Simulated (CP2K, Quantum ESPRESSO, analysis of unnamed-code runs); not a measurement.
# Levels of Si_i (6-fold void) in SiO2 (P3_121), rung by rung (CP2K)

Question: at which Fermi levels does Si_i (6-fold void) in SiO2 (P3_121) change its charge, and how much of the answer depends on the basis and the functional? The model is a cell of 72 host atoms with 1 Si put in.

Method: CP2K Gaussian and plane waves DFT, PBEsol, SR-DZVP basis, GTH potentials; charged supercells in a uniform background, point-charge correction with alignment at far sites; the defect is named by its starting site, which the atom put in leaves on relaxing, at some charges or all; energies and band edges count from a defect-free reference that was run again at each level, in CP2K 2026.2.

### Step 1. The starting structure

The cell holds 73 atoms: 25 Si and 48 O. Its edges and angles: a = 9.830 Å, b = 8.513 Å, c = 10.863 Å, α = 90.0°, β = 90.0°, γ = 90.0°. It derives from SiO2 (space group P3_121). Nearest the centre at fractional (0.411, 0.174, 0.108): Si73 at 0.00 Å, O12 at 2.03 Å, O49 at 2.22 Å, O16 at 2.25 Å, O10 at 2.28 Å, Si5 at 2.36 Å, O36 at 2.38 Å, Si4 at 2.52 Å.

Known beforehand: the electronic dielectric constant, (2.46, 2.46, 2.49), and the static one, (4.57, 4.57, 4.79), from a response run on this crystal (DFPT, PBEsol, Quantum ESPRESSO) at that run's own cell.

The cell's shortest repeat is 8.5 Å.

The lattice is that of the generated start and is not relaxed at this level, so the cell is under some stress. The defect cells started from host positions that belonged to a slightly different cell and were relaxed from there (far atoms can keep part of that offset, which is not corrected); the defect-free reference was therefore run again, with its atoms relaxed in this cell from the symmetric sites after random displacements of about 0.02 Å, and all energies, band edges, site potentials and the largest displacements by state count from it. The distances above are those of the first positions.

### Step 2. Band edges

Levels are counted from the valence top, which comes from the defect-free supercell, zone centre alone; the energy of the host comes from the defect-free supercell at the defects' own k-points, so that the host's part of the sampling error cancels.

The reference run again (same program, basis, grids and k-point as the defect cells; input and log not shown here) gives a total energy of -23541.482 eV, 0.899 eV below the mismatched cell, a highest filled level at 1.476 eV and a lowest empty one at 8.099 eV on its own zero.

The gap at this level is 6.62 eV. The plane-wave run of the sampling test gives 5.89 eV with the same functional, on its own k-points and positions; whether basis, potentials, k-points or positions make the difference was not traced.

Test of the sampling: at the zone centre alone the host's energy lies under 1 meV an atom above its value on a dense mesh of the primitive cell, both taken in plane waves, close enough for the relaxations.

### Step 3. Relaxing each charge state

Each state starts from the atoms near the defect displaced at random, so that no symmetry of the ideal site is imposed. An odd electron count needs spin polarisation, and the total moment is held fixed to keep the state apart from its neighbours in spin. Charge +1 is shown in full.

defect.inp reads:

```
&GLOBAL
  PROJECT defect
  RUN_TYPE GEO_OPT
  PRINT_LEVEL LOW
&END GLOBAL
&FORCE_EVAL
  METHOD QS
  &DFT
    BASIS_SET_FILE_NAME BASIS_MOLOPT
    POTENTIAL_FILE_NAME GTH_POTENTIALS
    UKS T
    MULTIPLICITY 2
    CHARGE 1
    &MGRID
      CUTOFF 500
      REL_CUTOFF 45
      NGRIDS 5
    &END MGRID
    &QS
      METHOD GPW
      EPS_DEFAULT 1.0E-10
      EXTRAPOLATION USE_PREV_P
    &END QS
    &SCF
      SCF_GUESS ATOMIC
      EPS_SCF 1.0E-5
      MAX_SCF 150
      ADDED_MOS 16 16
      CHOLESKY OFF
      EPS_EIGVAL 1.0E-7
      &DIAGONALIZATION ON
        ALGORITHM STANDARD
      &END DIAGONALIZATION
      &MIXING ON
        METHOD BROYDEN_MIXING
        ALPHA 0.2
        BETA 1.5
        NBUFFER 8
      &END MIXING
      &SMEAR ON
        METHOD FERMI_DIRAC
        ELECTRONIC_TEMPERATURE [K] 116.045
        FIXED_MAGNETIC_MOMENT 1
      &END SMEAR
    &END SCF
    &XC
      &XC_FUNCTIONAL
        &GGA_X_PBE_SOL
        &END GGA_X_PBE_SOL
        &GGA_C_PBE_SOL
        &END GGA_C_PBE_SOL
      &END XC_FUNCTIONAL
    &END XC
    &PRINT
      &KPOINTS ON
      &END KPOINTS
      &MULLIKEN ON
        &EACH
          QS_SCF 0
          GEO_OPT 0
          CELL_OPT 0
          MD 0
        &END EACH
        ADD_LAST NUMERIC
      &END MULLIKEN
      &MO ON
        ENERGIES T
        OCCUPATION_NUMBERS T
        &EACH
          QS_SCF 0
          GEO_OPT 0
          CELL_OPT 0
          MD 0
        &END EACH
        ADD_LAST NUMERIC
      &END MO
      &E_DENSITY_CUBE ON
        STRIDE 2 2 2
        &EACH
          QS_SCF 0
          GEO_OPT 0
          CELL_OPT 0
          MD 0
        &END EACH
        ADD_LAST NUMERIC
      &END E_DENSITY_CUBE
      &V_HARTREE_CUBE ON
        STRIDE 2 2 2
        &EACH
          QS_SCF 0
          GEO_OPT 0
          CELL_OPT 0
          MD 0
        &END EACH
        ADD_LAST NUMERIC
      &END V_HARTREE_CUBE
    &END PRINT
  &END DFT
  &SUBSYS
    &CELL
      A 9.8299324000 0.0000000000 0.0000000000
      B 0.0000000000 8.5129712000 0.0000000000
      C 0.0000000000 0.0000000000 10.8626022000
      PERIODIC XYZ
    &END CELL
    &COORD
      Si  1.3679124253 2.2772167145 0.0633886792
      Si  3.7563593758 6.5547857633 -0.0044622882
      Si  1.3455539861 6.2035273028 3.6282905667
      Si  3.7965504937 2.0215387062 3.6029310660
      Si  2.2639128655 0.0610745453 1.7902479429
      Si  4.7372693911 4.2091205119 1.8319429455
      O   0.4131399861 1.7474973028 4.2041015667
      O   2.8513039861 5.9707153028 4.2065345667
      O   0.8502003639 3.7218283439 0.5805904349
      O   3.1703789694 7.9391096940 0.5851222741
      O   1.3349929116 7.3317687602 2.3775648024
      O   3.7727438820 3.0972522973 2.4503259174
      O   1.3114915542 1.2484550864 1.2168724839
      O   3.8340040379 5.4581041584 1.2599144902
      O   0.8113239861 4.7775493028 3.0464335667
      O   3.1828324122 0.5604392312 3.0289523046
      O   0.4064669861 6.7440453028 4.8507695667
      O   2.8937026566 2.5488785208 4.8667576219
      Si  1.3404449861 2.3084653028 5.4260995667
      Si  3.7833909861 6.5326663028 5.4260065667
      Si  1.3466039861 6.2029633028 9.0273495667
      Si  3.7421946396 1.9871627187 9.0206657281
      Si  2.2786759861 0.0394003028 7.2301075667
      Si  4.7295979861 4.2591763028 7.2264835667
      O   0.4589957254 1.7355939079 9.6186530840
      O   2.8522539861 5.9703443028 9.6061505667
      O   0.7639229861 3.7213033028 5.9971525667
      O   3.2139159861 7.9460303028 6.0024115667
      O   1.3265539861 7.2964283028 7.8104935667
      O   3.7803119861 3.0698593028 7.8077395667
      O   1.3323029861 1.2386633028 6.6611735667
      O   3.7849299861 5.4603303028 6.6586985667
      O   0.8106929861 4.7769223028 8.4440255667
      O   3.2549023189 0.5664022763 8.4140506261
      O   0.4089659861 6.7421393028 10.2522595667
      O   2.8968944767 2.5214549096 10.2237053274
      Si  6.2767021622 2.2863909747 0.0205848301
      Si  8.6614439861 6.5145433028 0.0311445667
      Si  6.2243429861 6.2054893028 3.6269365667
      Si  8.6663439861 1.9816093028 3.6256465667
      Si  7.2128020222 0.0487774937 1.7923972991
      Si  9.6103179861 4.2498833028 1.8287575667
      O   5.2507108464 1.7531485161 4.1887068751
      O   7.7269679861 5.9675403028 4.2089555667
      O   5.6580771212 3.7712214889 0.5963038368
      O   8.1212119861 7.9401023028 0.6057045667
      O   6.1783787919 7.2816367259 2.3993377765
      O   8.6419489861 3.0726023028 2.4073995667
      O   6.2312109130 1.2524856964 1.3058991790
      O   8.6386859861 5.4249963028 1.2510465667
      O   5.6232669712 4.7894856704 3.0652510780
      O   8.1248449861 0.5556323028 3.0536875667
      O   5.2928979861 6.7553653028 4.8524015667
      O   7.7410569861 2.5292023028 4.8546115667
      Si  6.2320229861 2.3066043028 5.4262745667
      Si  8.6584889861 6.5234203028 5.4293645667
      Si  6.2304659861 6.2020063028 9.0272355667
      Si  8.6654579861 1.9839343028 9.0269505667
      Si  7.1789829861 0.0356643028 7.2291405667
      Si  9.5954779861 4.2599863028 7.2316885667
      O   5.3226197824 1.7070795016 9.6245264089
      O   7.7368869861 5.9662833028 9.6020815667
      O   5.6684789861 3.7232463028 6.0013035667
      O   8.1191469861 7.9472923028 6.0042135667
      O   6.2271369861 7.2926533028 7.8087385667
      O   8.6345729861 3.0775133028 7.8107495667
      O   6.2356589861 1.2365693028 6.6606595667
      O   8.6397419861 5.4533993028 6.6639135667
      O   5.6725919861 4.7812443028 8.4544985667
      O   8.1251519861 0.5573923028 8.4542815667
      O   5.2689202785 6.7566818457 10.2940633414
      O   7.7183266874 2.4977081749 10.2869712331
      Si  4.0093243277 1.4615294856 1.1327737401
    &END COORD
    &KIND Si
      BASIS_SET DZVP-MOLOPT-SR-GTH-q4
      POTENTIAL GTH-PBE-q4
    &END KIND
    &KIND O
      BASIS_SET DZVP-MOLOPT-SR-GTH-q6
      POTENTIAL GTH-PBE-q6
    &END KIND
    &PRINT
      &ATOMIC_COORDINATES ON
      &END ATOMIC_COORDINATES
      &CELL ON
      &END CELL
    &END PRINT
  &END SUBSYS
  &PRINT
    &FORCES ON
    &END FORCES
  &END PRINT
&END FORCE_EVAL
&MOTION
  &GEO_OPT
    OPTIMIZER BFGS
    MAX_ITER 80
    MAX_FORCE [eV*angstrom^-1] 0.04
    RMS_FORCE [eV*angstrom^-1] 0.04
    MAX_DR 5.0E-2
    RMS_DR 3.0E-2
  &END GEO_OPT
  &PRINT
    &TRAJECTORY ON
    &END TRAJECTORY
    &CELL ON
    &END CELL
    &FORCES ON
    &END FORCES
    &RESTART OFF
    &END RESTART
    &RESTART_HISTORY OFF
    &END RESTART_HISTORY
  &END PRINT
&END MOTION
```

The run is started by

```bash
> OMP_NUM_THREADS=1 cp2k.psmp -i defect.inp -o defect.out
```

Numbers of over 12 decimals in the logs are rounded to 6 here.

The log of the run:

```text
CP2K| version string:                                       CP2K version 2026.2
 CP2K| Input file name                                                defect.inp

[...]
GLOBAL| Basis set file name                                        BASIS_MOLOPT
 GLOBAL| Potential file name                                      GTH_POTENTIALS
[...]
GLOBAL| Project name                                                     defect
 GLOBAL| Run type                                                        GEO_OPT
[...]
GLOBAL| Total number of message passing processes                             1
 GLOBAL| Number of threads for this process                                    1
[...]
CELL| Volume [angstrom^3]:                                           909.003532
 CELL| Vector a [angstrom]:       9.830     0.000     0.000   |a| =     9.829932
 CELL| Vector b [angstrom]:       0.000     8.513     0.000   |b| =     8.512971
 CELL| Vector c [angstrom]:       0.000     0.000    10.863   |c| =    10.862602
 CELL| Angle (b,c), alpha [degree]:                                    90.000000
 CELL| Angle (a,c), beta  [degree]:                                    90.000000
 CELL| Angle (a,b), gamma [degree]:                                    90.000000
 CELL| Numerically orthorhombic:                                             YES
 CELL| Periodicity                                                           XYZ

[...]
TOTAL NUMBERS AND MAXIMUM NUMBERS

  Total number of            - Atomic kinds:                                   2
                             - Atoms:                                         73
                             - Shell sets:                                    73
                             - Shells:                                       365
                             - Primitive Cartesian functions:                340
                             - Cartesian basis functions:                   1022
                             - Spherical basis functions:                    949

  Maximum angular momentum of- Orbital basis functions:                        2
                             - Local part of the GTH pseudopotential:          2
                             - Non-local part of the GTH pseudopotential:      2

 MODULE QUICKSTEP: ATOMIC COORDINATES IN ANGSTROM

   Atom Kind Element         X             Y             Z       Z(eff)     Mass
[... as in the input ...]

 SCF PARAMETERS         Density guess:                                    ATOMIC
                        --------------------------------------------------------
                        max_scf:                                             150
                        max_scf_history:                                       0
                        max_diis:                                              4
                        --------------------------------------------------------
                        eps_scf:                                        1.00E-05
                        eps_scf_history:                                0.00E+00
                        eps_diis:                                       1.00E-01
                        eps_eigval:                                     1.00E-07
                        --------------------------------------------------------
                        level_shift [a.u.]:                             0.000000
                        added MOs                                        16   16
                        --------------------------------------------------------
                        Mixing method:                            BROYDEN_MIXING
                                                charge density mixing in g-space
                        --------------------------------------------------------
                        Smear method:                                FERMI_DIRAC
                        Electronic temperature [K]:                        116.0
                        Electronic temperature [a.u.]:                  3.67E-04
                        Accuracy threshold:                             1.00E-10
                        Fixed magnetic moment set to:                        1.0
                        --------------------------------------------------------
                        No outer SCF

 BFGS| Use rational function optimization for step estimation:                NO
 BFGS| Use model Hessian for initial guess:                                  YES
 BFGS| Restart Hessian:                                                       NO
 BFGS| Trust radius:                                                       0.472

[...]
***                     STARTING GEOMETRY OPTIMIZATION                      ***
 ***                                   BFGS                                  ***
[...]
Extrapolation method: initial_guess

 Spin 1

 Number of electrons:                                                        194
 Number of occupied orbitals:                                                194
 Number of molecular orbitals:                                               210

 Spin 2

 Number of electrons:                                                        193
 Number of occupied orbitals:                                                193
[...]
***                    GEOMETRY OPTIMIZATION COMPLETED                      ***
[...]
write_final_structure: Optimization converged, writing XYZ file gladly:
  defect-FINAL-1_14.xyz

 write_final_structure: Optimization converged, writing CIF file gladly:
  defect-FINAL-1_14.cif

 write_final_structure: Done!

                    Reevaluating energy at the minimum

 Extrapolation method: previous_p

 Spin 1

 Number of electrons:                                                        194
 Number of occupied orbitals:                                                194
 Number of molecular orbitals:                                               210

 Spin 2

 Number of electrons:                                                        193
 Number of occupied orbitals:                                                193
 Number of molecular orbitals:                                               209

 Number of orbital functions:                                                949
 Number of independent orbital functions:                                    949

 SCF WAVEFUNCTION OPTIMIZATION

  Step     Update method    Convergence         Total energy    Change
  ------------------------------------------------------------------------------
     1 Broy./Diag. 0.20E+00     0.00002225      -869.0449671933 -8.69E+02
     2 Broy./Diag. 0.20E+00     0.00000314      -869.0450137245 -4.65E-05

  *** SCF run converged in     2 steps ***

  Electronic density on regular grids:       -386.9999999983        0.0000000017
  Core density on regular grids:              387.9999999752       -0.0000000248
  Total charge density on r-space grids:        0.9999999768
  Total charge density g-space grids:           0.9999999768

  Overlap energy of the core charge distribution:               6.37249e-07
  Self energy of the core charge distribution:              -2249.707750
  Core Hamiltonian energy:                                    631.743260
  Hartree energy:                                             948.631203
  Exchange-correlation energy:                               -199.711727
  Electronic entropic energy:                                  -0.000000
  Fermi energy:                                                 0.227771

  Total energy:                                              -869.045014
  Total energy (extrapolated to T->0):                       -869.045014

 MO| ALPHA EIGENVALUES AND OCCUPATION NUMBERS
 MO|
 MO|  Index      Eigenvalue [a.u.]        Eigenvalue [eV]             Occupation
 [... lower levels ...]
 MO|    185               0.054077               1.471516               1.000000
 MO|    186               0.055023               1.497251               1.000000
 MO|    187               0.057923               1.576158               1.000000
 MO|    188               0.058434               1.590056               1.000000
 MO|    189               0.062339               1.696325               1.000000
 MO|    190               0.064190               1.746697               1.000000
 MO|    191               0.065254               1.775663               1.000000
 MO|    192               0.066379               1.806266               1.000000
 MO|    193               0.098459               2.679208               1.000000
 MO|    194               0.174948               4.760565               1.000000
[...]
MO| Sum:                                                             194.000000
 MO| E(Fermi):            0.262650 a.u.          7.147077 eV
 MO| Band gap:            0.099420 a.u.          2.705360 eV

 MO| BETA EIGENVALUES AND OCCUPATION NUMBERS
 MO|
 MO|  Index      Eigenvalue [a.u.]        Eigenvalue [eV]             Occupation
 [... lower levels ...]
[...]
MO|    205               0.367142               9.990444               0.000000
 MO|    206               0.374110              10.180061               0.000000
 MO|    207               0.382317              10.403373               0.000000
 MO|    208               0.384511              10.463079               0.000000
 MO|    209               0.385494              10.489819               0.000000
 MO| Sum:                                                             193.000000
 MO| E(Fermi):            0.192891 a.u.          5.248838 eV
 MO| Band gap:            0.093924 a.u.          2.555813 eV

  Integrated spin density:                                          1.0000000000
  Integrated absolute spin density:                                 1.0834267700

 The sum of alpha and beta density is written in Cube    file format to the file:

 defect-ELECTRON_DENSITY-1_14.cube

 The spin density is written in Cube    file format to the file:

 defect-SPIN_DENSITY-1_14.cube

 !-----------------------------------------------------------------------------!
                     Mulliken Population Analysis

 #  Atom  Element  Kind  Atomic population (alpha,beta) Net charge  Spin moment
       1     Si       1         1.533809     1.534441     0.931750    -0.000631
       2     Si       1         1.559625     1.550558     0.889817     0.009066
       3     Si       1         1.556631     1.556504     0.886865     0.000127
       4     Si       1         1.537252     1.541047     0.921701    -0.003795
       5     Si       1         1.650310     1.569595     0.780095     0.080715
       6     Si       1         1.540709     1.542210     0.917081    -0.001501
       7     O        2         3.215973     3.215901    -0.431874     0.000072
       8     O        2         3.223540     3.223496    -0.447036     0.000045
       9     O        2         3.212934     3.213160    -0.426095    -0.000226
      10     O        2         3.218364     3.204538    -0.422902     0.013825
[...]
69     O        2         3.216124     3.216105    -0.432229     0.000019
      70     O        2         3.216731     3.216752    -0.433483    -0.000021
      71     O        2         3.224250     3.224249    -0.448499     0.000000
      72     O        2         3.229881     3.231133    -0.461014    -0.001251
      73     Si       1         2.057432     1.423151     0.519418     0.634281
 # Total charge and spin      194.000000   193.000000     1.000000     1.000000

 !-----------------------------------------------------------------------------!

 ENERGY| Total FORCE_EVAL ( QS ) energy [hartree]           -869.045014
```

Run time: 61 min. Hardware: 1 thread of Arm Neoverse V1, shared host; peak memory 2.8 GiB.

The trajectory file begins after the first move, so step 0 below is not the start; the moves count from the displaced start. The last entry is the final structure solved once more.

(Part 1 of 3 ends here.)

[Logs are printed without paths, hosts, clocks, repeated set-up lines and the standing remarks that a program may print on its own settings, such as how far it seeks lower states.]

[Hosts, paths, dates, database ids (printed as entryN), source tags and the programs' standing remarks are cut or masked in the printed files.]

[For some hosts the program warned that the k-mesh of the response run may be too coarse for force constants and the static dielectric constant; such warnings are not shown here.]

[Charge tables in the logs are Mulliken or Hirshfeld populations, whose sizes and signs can differ; where basis functions stand at a vacancy, SIESTA counts their charge against the missing atom's valence.]

[In relaxation paths of CP2K, step 0 can be the structure after the first move, since the trajectory file begins there, and the last row can be the final structure solved once more.]

[This study's Quantum ESPRESSO runs used version 7.5.]
